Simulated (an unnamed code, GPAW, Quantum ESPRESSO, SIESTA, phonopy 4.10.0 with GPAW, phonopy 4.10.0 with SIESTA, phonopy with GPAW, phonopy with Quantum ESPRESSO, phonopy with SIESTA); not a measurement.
# TaC (Fm-3m): zone-centre modes from displaced atoms, part 2 of 2

Aim: the zone-centre modes of TaC (Fm-3m) from the forces on displaced atoms, in more than one program.

Quantum ESPRESSO 7.5; DFT LDA, plane waves, GBRV ultrasoft pseudopotentials (first level; the others are named where they enter).

So far, highest optical zone-centre mode (no LO-TO term) (cm⁻¹): step 5 (force constants by phonopy, Quantum ESPRESSO LDA (own cell)) 573.

The database entry behind the starting cell differs from later determinations by our own check (0.1 to 0.3 % short, probably kX units), so it need not match the best structure at ambient conditions.

## 8. From forces to phonons, GPAW LDA (own cell)

Level of this step: DFT LDA, scalar-relativistic, plane waves, GPAW PAW setups (phonopy 4.10.0 with GPAW).

File phonons.py:

```python
import numpy as np
import phonopy

ph = phonopy.load('phonopy_disp.yaml', produce_fc=False, is_nac=False)
f = np.load('forces.npy')
ph.forces = f - f.mean(axis=1, keepdims=True)
ph.produce_force_constants()
ph.symmetrize_force_constants()
ph.run_qpoints([[0, 0, 0]])
print('THz', np.round(ph.qpoints.frequencies[0], 3))
ph.set_irreps([0, 0, 0], degeneracy_tolerance=0.05)
ph.show_irreps()
```

Command:

```
python phonons.py
```

The program printed:

```text
THz [-0.     0.     0.    17.026 17.026 17.026]

-------------------------------
  Irreducible representations
-------------------------------
q-point: [0. 0. 0.]
Point group: m-3m
Point group at q-point: m-3m

Original rotation matrices:

     1         2         3         4         5         6
 --------  --------  --------  --------  --------  --------
  1  0  0  -1  0  0   1  1  1  -1 -1 -1   0  1  0   0 -1  0
  0  1  0   0 -1  0   0  0 -1   0  0  1   1  0  0  -1  0  0
  0  0  1   0  0 -1  -1  0  0   1  0  0  -1 -1 -1   1  1  1

     7         8         9        10        11        12
 --------  --------  --------  --------  --------  --------
  0  0 -1   0  0  1  -1 -1 -1   1  1  1   0 -1  0   0  1  0
  1  1  1  -1 -1 -1   0  0  1   0  0 -1  -1  0  0   1  0  0
  0 -1  0   0  1  0   0  1  0   0 -1  0   0  0 -1   0  0  1

    13        14        15        16        17        18
 --------  --------  --------  --------  --------  --------
  0  0  1   0  0 -1  -1  0  0   1  0  0   0  0  1   0  0 -1
 -1 -1 -1   1  1  1   0 -1  0   0  1  0   1  0  0  -1  0  0
  1  0  0  -1  0  0   1  1  1  -1 -1 -1   0  1  0   0 -1  0

    19        20        21        22        23        24
 --------  --------  --------  --------  --------  --------
 -1  0  0   1  0  0  -1 -1 -1   1  1  1   0 -1  0   0  1  0
  1  1  1  -1 -1 -1   0  1  0   0 -1  0   0  0 -1   0  0  1
  0  0 -1   0  0  1   1  0  0  -1  0  0   1  1  1  -1 -1 -1

    25        26        27        28        29        30
 --------  --------  --------  --------  --------  --------
  0  1  0   0 -1  0   0  0 -1   0  0  1   1  0  0  -1  0  0
 -1 -1 -1   1  1  1   0 -1  0   0  1  0   0  0  1   0  0 -1
  0  0  1   0  0 -1  -1  0  0   1  0  0  -1 -1 -1   1  1  1

    31        32        33        34        35        36
 --------  --------  --------  --------  --------  --------
  1  1  1  -1 -1 -1   0  1  0   0 -1  0   0  0 -1   0  0  1
[...]
37        38        39        40        41        42
 --------  --------  --------  --------  --------  --------
[...]
43        44        45        46        47        48
 --------  --------  --------  --------  --------  --------
[...]
Transformation matrix:

 0.000  0.500  0.500
 0.500  0.000  0.500
 0.500  0.500  0.000

Rotation matrices after transformation matrix:

     E         i        C4        S4       C4^2       sgh
 --------  --------  --------  --------  --------  --------
[...]
C4        S4       C4^2       sgh       C2        sgd
 --------  --------  --------  --------  --------  --------
[...]
C4^2       sgh       C2        sgd       C3        S6
 --------  --------  --------  --------  --------  --------
[...]
C2        sgd       C3        S6        C4        S4
 --------  --------  --------  --------  --------  --------
[...]
C3        S6        C2        sgd       C3        S6
 --------  --------  --------  --------  --------  --------
[...]
C4        S4        C3        S6        C4        S4
 --------  --------  --------  --------  --------  --------
[...]
0  1  0   0 -1  0   0  0  1   0  0 -1   0  0  1   0  0 -1
  1  0  0  -1  0  0   1  0  0  -1  0  0   0 -1  0   0  1  0

    C3        S6        C2        sgd       C3        S6
 --------  --------  --------  --------  --------  --------
  0 -1  0   0  1  0  -1  0  0   1  0  0   0 -1  0   0  1  0
  0  0  1   0  0 -1   0  0  1   0  0 -1   0  0 -1   0  0  1
 -1  0  0   1  0  0   0  1  0   0 -1  0   1  0  0  -1  0  0

    C2        sgd       C3        S6        C4        S4
 --------  --------  --------  --------  --------  --------
 -1  0  0   1  0  0   0  1  0   0 -1  0   1  0  0  -1  0  0
  0  0 -1   0  0  1   0  0 -1   0  0  1   0  0 -1   0  0  1
  0 -1  0   0  1  0  -1  0  0   1  0  0   0  1  0   0 -1  0

Character table:

  1 (  -0.000): T1u
    ( 3,   0.0) ( 3, 180.0) ( 1,   0.0) ( 1, 180.0) ( 1, 180.0) ( 1,   0.0)
    ( 1,   0.0) ( 1, 180.0) ( 1, 180.0) ( 1,   0.0) ( 1, 180.0) ( 1,   0.0)
    ( 1, 180.0) ( 1,   0.0) ( 1, 180.0) ( 1,   0.0) ( 0,   0.0) ( 0,   0.0)
    ( 1, 180.0) ( 1,   0.0) ( 0,   0.0) ( 0,   0.0) ( 1,   0.0) ( 1, 180.0)
    ( 0,   0.0) ( 0,   0.0) ( 1, 180.0) ( 1,   0.0) ( 0,   0.0) ( 0,   0.0)
    ( 1,   0.0) ( 1, 180.0) ( 0,   0.0) ( 0,   0.0) ( 1,   0.0) ( 1, 180.0)
    ( 0,   0.0) ( 0,   0.0) ( 1, 180.0) ( 1,   0.0) ( 0,   0.0) ( 0,   0.0)
    ( 1, 180.0) ( 1,   0.0) ( 0,   0.0) ( 0,   0.0) ( 1,   0.0) ( 1, 180.0)

  4 (  17.026): T1u
    ( 3,   0.0) ( 3, 180.0) ( 1,   0.0) ( 1, 180.0) ( 1, 180.0) ( 1,   0.0)
    ( 1,   0.0) ( 1, 180.0) ( 1, 180.0) ( 1,   0.0) ( 1, 180.0) ( 1,   0.0)
    ( 1, 180.0) ( 1,   0.0) ( 1, 180.0) ( 1,   0.0) ( 0,   0.0) ( 0,   0.0)
    ( 1, 180.0) ( 1,   0.0) ( 0,   0.0) ( 0,   0.0) ( 1,   0.0) ( 1, 180.0)
    ( 0,   0.0) ( 0,   0.0) ( 1, 180.0) ( 1,   0.0) ( 0,   0.0) ( 0,   0.0)
    ( 1,   0.0) ( 1, 180.0) ( 0,   0.0) ( 0,   0.0) ( 1,   0.0) ( 1, 180.0)
    ( 0,   0.0) ( 0,   0.0) ( 1, 180.0) ( 1,   0.0) ( 0,   0.0) ( 0,   0.0)
    ( 1, 180.0) ( 1,   0.0) ( 0,   0.0) ( 0,   0.0) ( 1,   0.0) ( 1, 180.0)
```

Numbers from this step:

```yaml
highest_optical_zone_centre_mode_no_lo_to_term: 567.9 cm⁻¹
lowest_optical_zone_centre_mode: 567.9 cm⁻¹
```

No LO-TO term; unit eigenvectors of the mass-weighted matrix. Modes at Γ, with each element's share of the kinetic energy:

```csv
mode,frequency (cm⁻¹),symmetry,Ta %,C %
1,0.0,T1u,94,6
2,0.0,T1u,94,6
3,0.0,T1u,94,6
4,567.9,T1u,6,94
5,567.9,T1u,6,94
6,567.9,T1u,6,94
```

The highest optical mode goes from 573 cm⁻¹ in the first level to 568 cm⁻¹, in a cell 0.3 % smaller.

## 9. Side by side: Quantum ESPRESSO LDA GBRV ultrasoft 45 (own cell) and GPAW LDA 650 (own cell)

Both runs label their modes, so like is set beside like.

Worked out from the results:

* root-mean-square difference: 5.46 cm⁻¹
* largest difference: 5.46 cm⁻¹

Optical modes, paired by symmetry label. Frequencies side by side, by row:

```csv
q (reciprocal lattice),mode,Quantum ESPRESSO LDA GBRV ultrasoft 45 (own cell) (cm⁻¹),GPAW LDA 650 (own cell) (cm⁻¹)
0 0 0,4,573.4,567.9
0 0 0,5,573.4,567.9
0 0 0,6,573.4,567.9
```

The largest difference on the solved modes is 5.5 cm⁻¹, 0.95 % of the first level's highest frequency, on a mode that goes from 573 to 568 cm⁻¹.

## 10. The level's own cell, SIESTA LDA DZP

A level has its own equilibrium cell, which is sought here; levels that aren't relaxed below take the first one's cell. Strictly confined atomic orbitals (DZP) keep the basis small; forces then carry an error of the basis and a ripple from the real-space grid.

This step: DFT LDA, numerical atomic orbitals (DZP), PseudoDojo norm-conserving pseudopotentials converted to PSML (SIESTA 5.4.2).

File relax.py:

```python
import os
import numpy as np
from ase.io import read, write
from ase.units import Rydberg
from ase.calculators.siesta import Siesta
from ase.calculators.siesta.parameters import Species
from ase.constraints import FixSymmetry
from ase.optimize import BFGS
from ase.filters import FrechetCellFilter

def calculator(label):
    return Siesta(label='siesta', directory=label, command='mpirun -n 4 siesta < PREFIX.fdf > PREFIX.out', xc='PW92', basis_set='DZP',
                  energy_shift=0.005 * Rydberg, mesh_cutoff=800 * Rydberg, spin='non-polarized', pseudo_path=os.path.abspath('pseudo'), symlink_pseudos=True,
                  species=[Species(symbol=e, basis_set='DZP', pseudopotential=e + '.psml') for e in ['Ta', 'C']],
                  fdf_arguments={'kgrid.MonkhorstPack': ['16 0 0 0.0', '0 16 0 0.0', '0 0 16 0.0'], 'SCF.DM.Tolerance': 1e-6, 'MaxSCFIterations': 200, 'SCF.MustConverge': True,
                                 'ElectronicTemperature': '0.1 eV', 'SCF.Mixer.Weight': 0.2, 'SCF.Mixer.History': 8, 'Diag.ParallelOverK': True,
                                 'Grid.CellSampling': ['0.5 0.5 0.0', '0.5 0.0 0.5', '0.0 0.5 0.5']})

atoms = read('POSCAR')
atoms.set_constraint(FixSymmetry(atoms, symprec=1e-3))
atoms.calc = calculator('relax')
opt = BFGS(FrechetCellFilter(atoms), trajectory='relax.traj')
if not opt.run(fmax=0.002, steps=80):
    raise RuntimeError('relaxation not converged')
print('cell', atoms.cell.cellpar().round(4), 'volume per atom', round(atoms.get_volume() / len(atoms), 4))
```

File POSCAR:

```
Ta C 
 1.0000000000000000
     0.0000000000000000    2.2074108999999988    2.2074108999999988
     2.2074108999999993    0.0000000000000000    2.2074108999999993
     2.2074108999999993    2.2074108999999988    0.0000000000000000
 Ta  C  
   1   1
Direct
  0.0000000000000000  0.0000000000000000 -0.0000000000000000
  0.5000000000000000  0.5000000000000000  0.5000000000000000
```

Command:

```
python relax.py
```

The program printed:

```text
[clock times left out]
Step          Energy          fmax
BFGS:    0    -1938.014789        0.165661
BFGS:    1    -1938.015646        0.078121
BFGS:    2    -1938.015893        0.001743
cell [ 3.1287  3.1287  3.1287 60.     60.     60.    ] volume per atom 10.8285
```

Relaxation path:

| step | energy less that of the first step (eV) | volume (Å³) |
| --- | --- | --- |
| 1 | 0.0000 | 21.51 |
| 2 | -0.0009 | 21.59 |
| 3 | -0.0011 | 21.66 |

```csv
"conventional cell, symmetrised",before,after,change
a (Å),4.415,4.425,+0.2 %
b (Å),4.415,4.425,+0.2 %
c (Å),4.415,4.425,+0.2 %
volume (Å³/atom),10.76,10.83,+0.7 %
```

The relaxed structure:

```
CELL_PARAMETERS angstrom
0.00000 2.21236 2.21236
2.21236 0.00000 2.21236
2.21236 2.21236 0.00000
ATOMIC_POSITIONS crystal
Ta 0.00000 0.00000 0.00000
C 0.50000 0.50000 0.50000
```

Worked out from the results:

| Quantity | Value |
| --- | --- |
| volume per atom | 10.83 Å³ |

Its volume is 0.7 % above that of the first level.

## 11. Forces on displaced atoms, SIESTA LDA DZP (own cell)

File forces.py:

```python
import os
import numpy as np
from ase.io import read, write
from ase.units import Rydberg
from ase.calculators.siesta import Siesta
from ase.calculators.siesta.parameters import Species
from glob import glob

def calculator(label):
    return Siesta(label='siesta', directory=label, command='mpirun -n 4 siesta < PREFIX.fdf > PREFIX.out', xc='PW92', basis_set='DZP',
                  energy_shift=0.005 * Rydberg, mesh_cutoff=800 * Rydberg, spin='non-polarized', pseudo_path=os.path.abspath('pseudo'), symlink_pseudos=True,
                  species=[Species(symbol=e, basis_set='DZP', pseudopotential=e + '.psml') for e in ['Ta', 'C']],
                  fdf_arguments={'kgrid.MonkhorstPack': ['16 0 0 0.0', '0 16 0 0.0', '0 0 16 0.0'], 'SCF.DM.Tolerance': 1e-6, 'MaxSCFIterations': 200, 'SCF.MustConverge': True,
                                 'ElectronicTemperature': '0.1 eV', 'SCF.Mixer.Weight': 0.2, 'SCF.Mixer.History': 8, 'Diag.ParallelOverK': True,
                                 'Grid.CellSampling': ['0.5 0.5 0.0', '0.5 0.0 0.5', '0.0 0.5 0.5']})

forces = []
for name in sorted(glob('POSCAR-*')):
    atoms = read(name, format='vasp')
    atoms.calc = calculator(name.replace('POSCAR', 'disp'))
    forces.append(atoms.get_forces())
    print(name, 'energy', round(atoms.get_potential_energy(), 6), 'eV  largest force', round(float(abs(forces[-1]).max()), 5), 'eV/A', flush=True)
np.save('forces.npy', np.array(forces))
```

File POSCAR:

```
Ta C 
 1.0000000000000000
     0.0000000000000000    2.2123594000000004    2.2123594000000004
     2.2123594000000000    0.0000000000000000    2.2123594000000004
     2.2123594000000000    2.2123594000000004    0.0000000000000000
 Ta  C  
   1   1
Direct
  0.0000000000000000  0.0000000000000000  0.0000000000000000
  0.5000000000000000  0.5000000000000000  0.5000000000000000
```

File displace.py:

```python
import phonopy
from phonopy.interface.calculator import read_crystal_structure, write_supercells_with_displacements

cell, info = read_crystal_structure('POSCAR', interface_mode='vasp')
ph = phonopy.Phonopy(cell, supercell_matrix=[1, 1, 1], primitive_matrix='P')
ph.generate_displacements(distance=0.02)
write_supercells_with_displacements('vasp', ph.supercell, ph.supercells_with_displacements)
ph.save('phonopy_disp.yaml')
print(len(ph.supercells_with_displacements), 'displaced supercells of', len(ph.supercell), 'atoms')
```

Command:

```
python displace.py
python forces.py
```

The program printed:

```text
POSCAR-001 energy -1937.995175 eV  largest force 0.1855 eV/A
POSCAR-002 energy -1937.995197 eV  largest force 0.18585 eV/A
```

Numbers from this step:

```
net force left over, by displaced cell : 7.30e-4, 3.60e-4 eV/Å
```

The largest force component is 0.19 eV/Å.

## 12. From forces to phonons, SIESTA LDA DZP (own cell)

phonons.py is that of step 8.

Command:

```
python phonons.py
```

The program printed:

```text
THz [ 0.     0.     0.    16.874 16.874 16.874]

-------------------------------
  Irreducible representations
-------------------------------
q-point: [0. 0. 0.]
Point group: m-3m
Point group at q-point: m-3m

Original rotation matrices:

     1         2         3         4         5         6
 --------  --------  --------  --------  --------  --------
  1  0  0  -1  0  0   1  1  1  -1 -1 -1   0  1  0   0 -1  0
  0  1  0   0 -1  0   0  0 -1   0  0  1   1  0  0  -1  0  0
  0  0  1   0  0 -1  -1  0  0   1  0  0  -1 -1 -1   1  1  1

     7         8         9        10        11        12
 --------  --------  --------  --------  --------  --------
[...]
13        14        15        16        17        18
 --------  --------  --------  --------  --------  --------
[...]
37        38        39        40        41        42
[...]
43        44        45        46        47        48
[...]
Transformation matrix:

 0.000  0.500  0.500
 0.500  0.000  0.500
 0.500  0.500  0.000

[...]
C4        S4       C4^2       sgh       C2        sgd
[...]
C4^2       sgh       C2        sgd       C3        S6
[...]
C2        sgd       C3        S6        C4        S4
[...]
C3        S6        C2        sgd       C3        S6
[...]
C4        S4        C3        S6        C4        S4
[...]
C3        S6        C2        sgd       C3        S6
 --------  --------  --------  --------  --------  --------
[...]
C2        sgd       C3        S6        C4        S4
 --------  --------  --------  --------  --------  --------
[...]
0  0 -1   0  0  1   0  0 -1   0  0  1   0  0 -1   0  0  1
  0 -1  0   0  1  0  -1  0  0   1  0  0   0  1  0   0 -1  0

Character table:

  1 (  -0.000): T1u
    ( 3,   0.0) ( 3, 180.0) ( 1,   0.0) ( 1, 180.0) ( 1, 180.0) ( 1,   0.0)
    ( 1,   0.0) ( 1, 180.0) ( 1, 180.0) ( 1,   0.0) ( 1, 180.0) ( 1,   0.0)
    ( 1, 180.0) ( 1,   0.0) ( 1, 180.0) ( 1,   0.0) ( 0,   0.0) ( 0,   0.0)
[...]
4 (  16.874): T1u
[...]
( 0,   0.0) ( 0,   0.0) ( 1, 180.0) ( 1,   0.0) ( 0,   0.0) ( 0,   0.0)
    ( 1, 180.0) ( 1,   0.0) ( 0,   0.0) ( 0,   0.0) ( 1,   0.0) ( 1, 180.0)
```

Worked out from the results:

```yaml
highest_optical_zone_centre_mode_no_lo_to_term: 562.9 cm⁻¹
lowest_optical_zone_centre_mode: 562.9 cm⁻¹
```

No LO-TO term; unit eigenvectors of the mass-weighted matrix. Modes at Γ, with each element's share of the kinetic energy:

| mode | frequency (cm⁻¹) | symmetry | Ta % | C % |
| --- | --- | --- | --- | --- |
| 1 | 0.0 | T1u | 94 | 6 |
| 2 | 0.0 | T1u | 94 | 6 |
| 3 | 0.0 | T1u | 94 | 6 |
| 4 | 562.9 | T1u | 6 | 94 |
| 5 | 562.9 | T1u | 6 | 94 |
| 6 | 562.9 | T1u | 6 | 94 |

The highest optical mode goes from 573 cm⁻¹ in the first level to 563 cm⁻¹, in a cell 0.7 % larger, which alone would push it that way.

## 13. Side by side: Quantum ESPRESSO LDA GBRV ultrasoft 45 (own cell) and SIESTA LDA DZP (own cell)

Worked out from the results:

| Property | Result |
| --- | --- |
| root-mean-square difference | 10.52 cm⁻¹ |
| largest difference | 10.52 cm⁻¹ |

Optical modes, paired by symmetry label. Frequencies side by side, by row:

| q (reciprocal lattice) | mode | Quantum ESPRESSO LDA GBRV ultrasoft 45 (own cell) (cm⁻¹) | SIESTA LDA DZP (own cell) (cm⁻¹) |
| --- | --- | --- | --- |
| 0 0 0 | 4 | 573.4 | 562.9 |
| 0 0 0 | 5 | 573.4 | 562.9 |
| 0 0 0 | 6 | 573.4 | 562.9 |

The largest difference on the solved modes is 10.5 cm⁻¹, 1.8 % of the first level's highest frequency, on a mode that goes from 573 to 563 cm⁻¹.

## 14. All levels side by side

Results are set side by side.

Optical modes at the zone centre, no LO-TO term. Levels:

```csv
level,volume (Å³/atom),highest (cm⁻¹),median (cm⁻¹),lowest optical (cm⁻¹),imaginary modes
Quantum ESPRESSO LDA GBRV ultrasoft 45 (own cell),10.76,573.4,573.4,573.4,0
GPAW LDA 650 (own cell),10.72,567.9,567.9,567.9,0
SIESTA LDA DZP (own cell),10.83,562.9,562.9,562.9,0
```

The highest mode spans 562.9 to 573.4 cm⁻¹ over the rows.

## 15. Outcome

| Property | Result |
| --- | --- |
| space group after relaxation | Fm-3m |
| highest and lowest optical mode, Quantum ESPRESSO LDA GBRV ultrasoft 45 (own cell) | 573 and 573 cm⁻¹ |
| highest and lowest optical mode, GPAW LDA 650 (own cell) | 568 and 568 cm⁻¹ |
| highest and lowest optical mode, SIESTA LDA DZP (own cell) | 563 and 563 cm⁻¹ |
| highest optical zone-centre mode (no LO-TO term) (first level) | 573.4 cm⁻¹ |

With Quantum ESPRESSO LDA the optical modes of TaC at the zone centre lie at 573 cm⁻¹, so it is stable at Γ. Each in its own relaxed cell, GPAW LDA 650 misses Quantum ESPRESSO LDA GBRV ultrasoft 45 by 0.95 %, and SIESTA LDA DZP, the farthest, misses it by 1.8 % of its highest frequency (root mean square). GPAW LDA 650 (own cell) and SIESTA LDA DZP (own cell) stand 0.88 % apart by the same measure. No row of the table has an imaginary mode at the zone centre; other wavevectors were not solved. These are harmonic frequencies at zero temperature: anharmonic shifts and linewidths and thermal expansion are left out. Spin-orbit coupling is left out, which can matter for the heavy elements here. In a metal the frequencies hang on the k mesh and the smearing, most of all near Kohn anomalies. The runs are without spin polarisation, although the cell has an odd electron count or an open d or f shell, so a magnetic state was not tested. The unnamed code's run uses PAW files made for PBE under another functional. The electrons are smeared by 0.1 eV in the forces, which acts like an electron temperature; in a metal or semimetal, modes can move by several per cent with it and with the k mesh.

[Host names and launcher messages were left out of these logs when they were recorded.]

[Logs are printed without paths, hosts, clocks, repeated set-up lines and the standing remarks that a program may print on its own settings, such as how far it seeks lower states.]

[Hosts, paths, dates, database ids (printed as entryN), source tags and the programs' standing remarks are cut or masked in the printed files.]
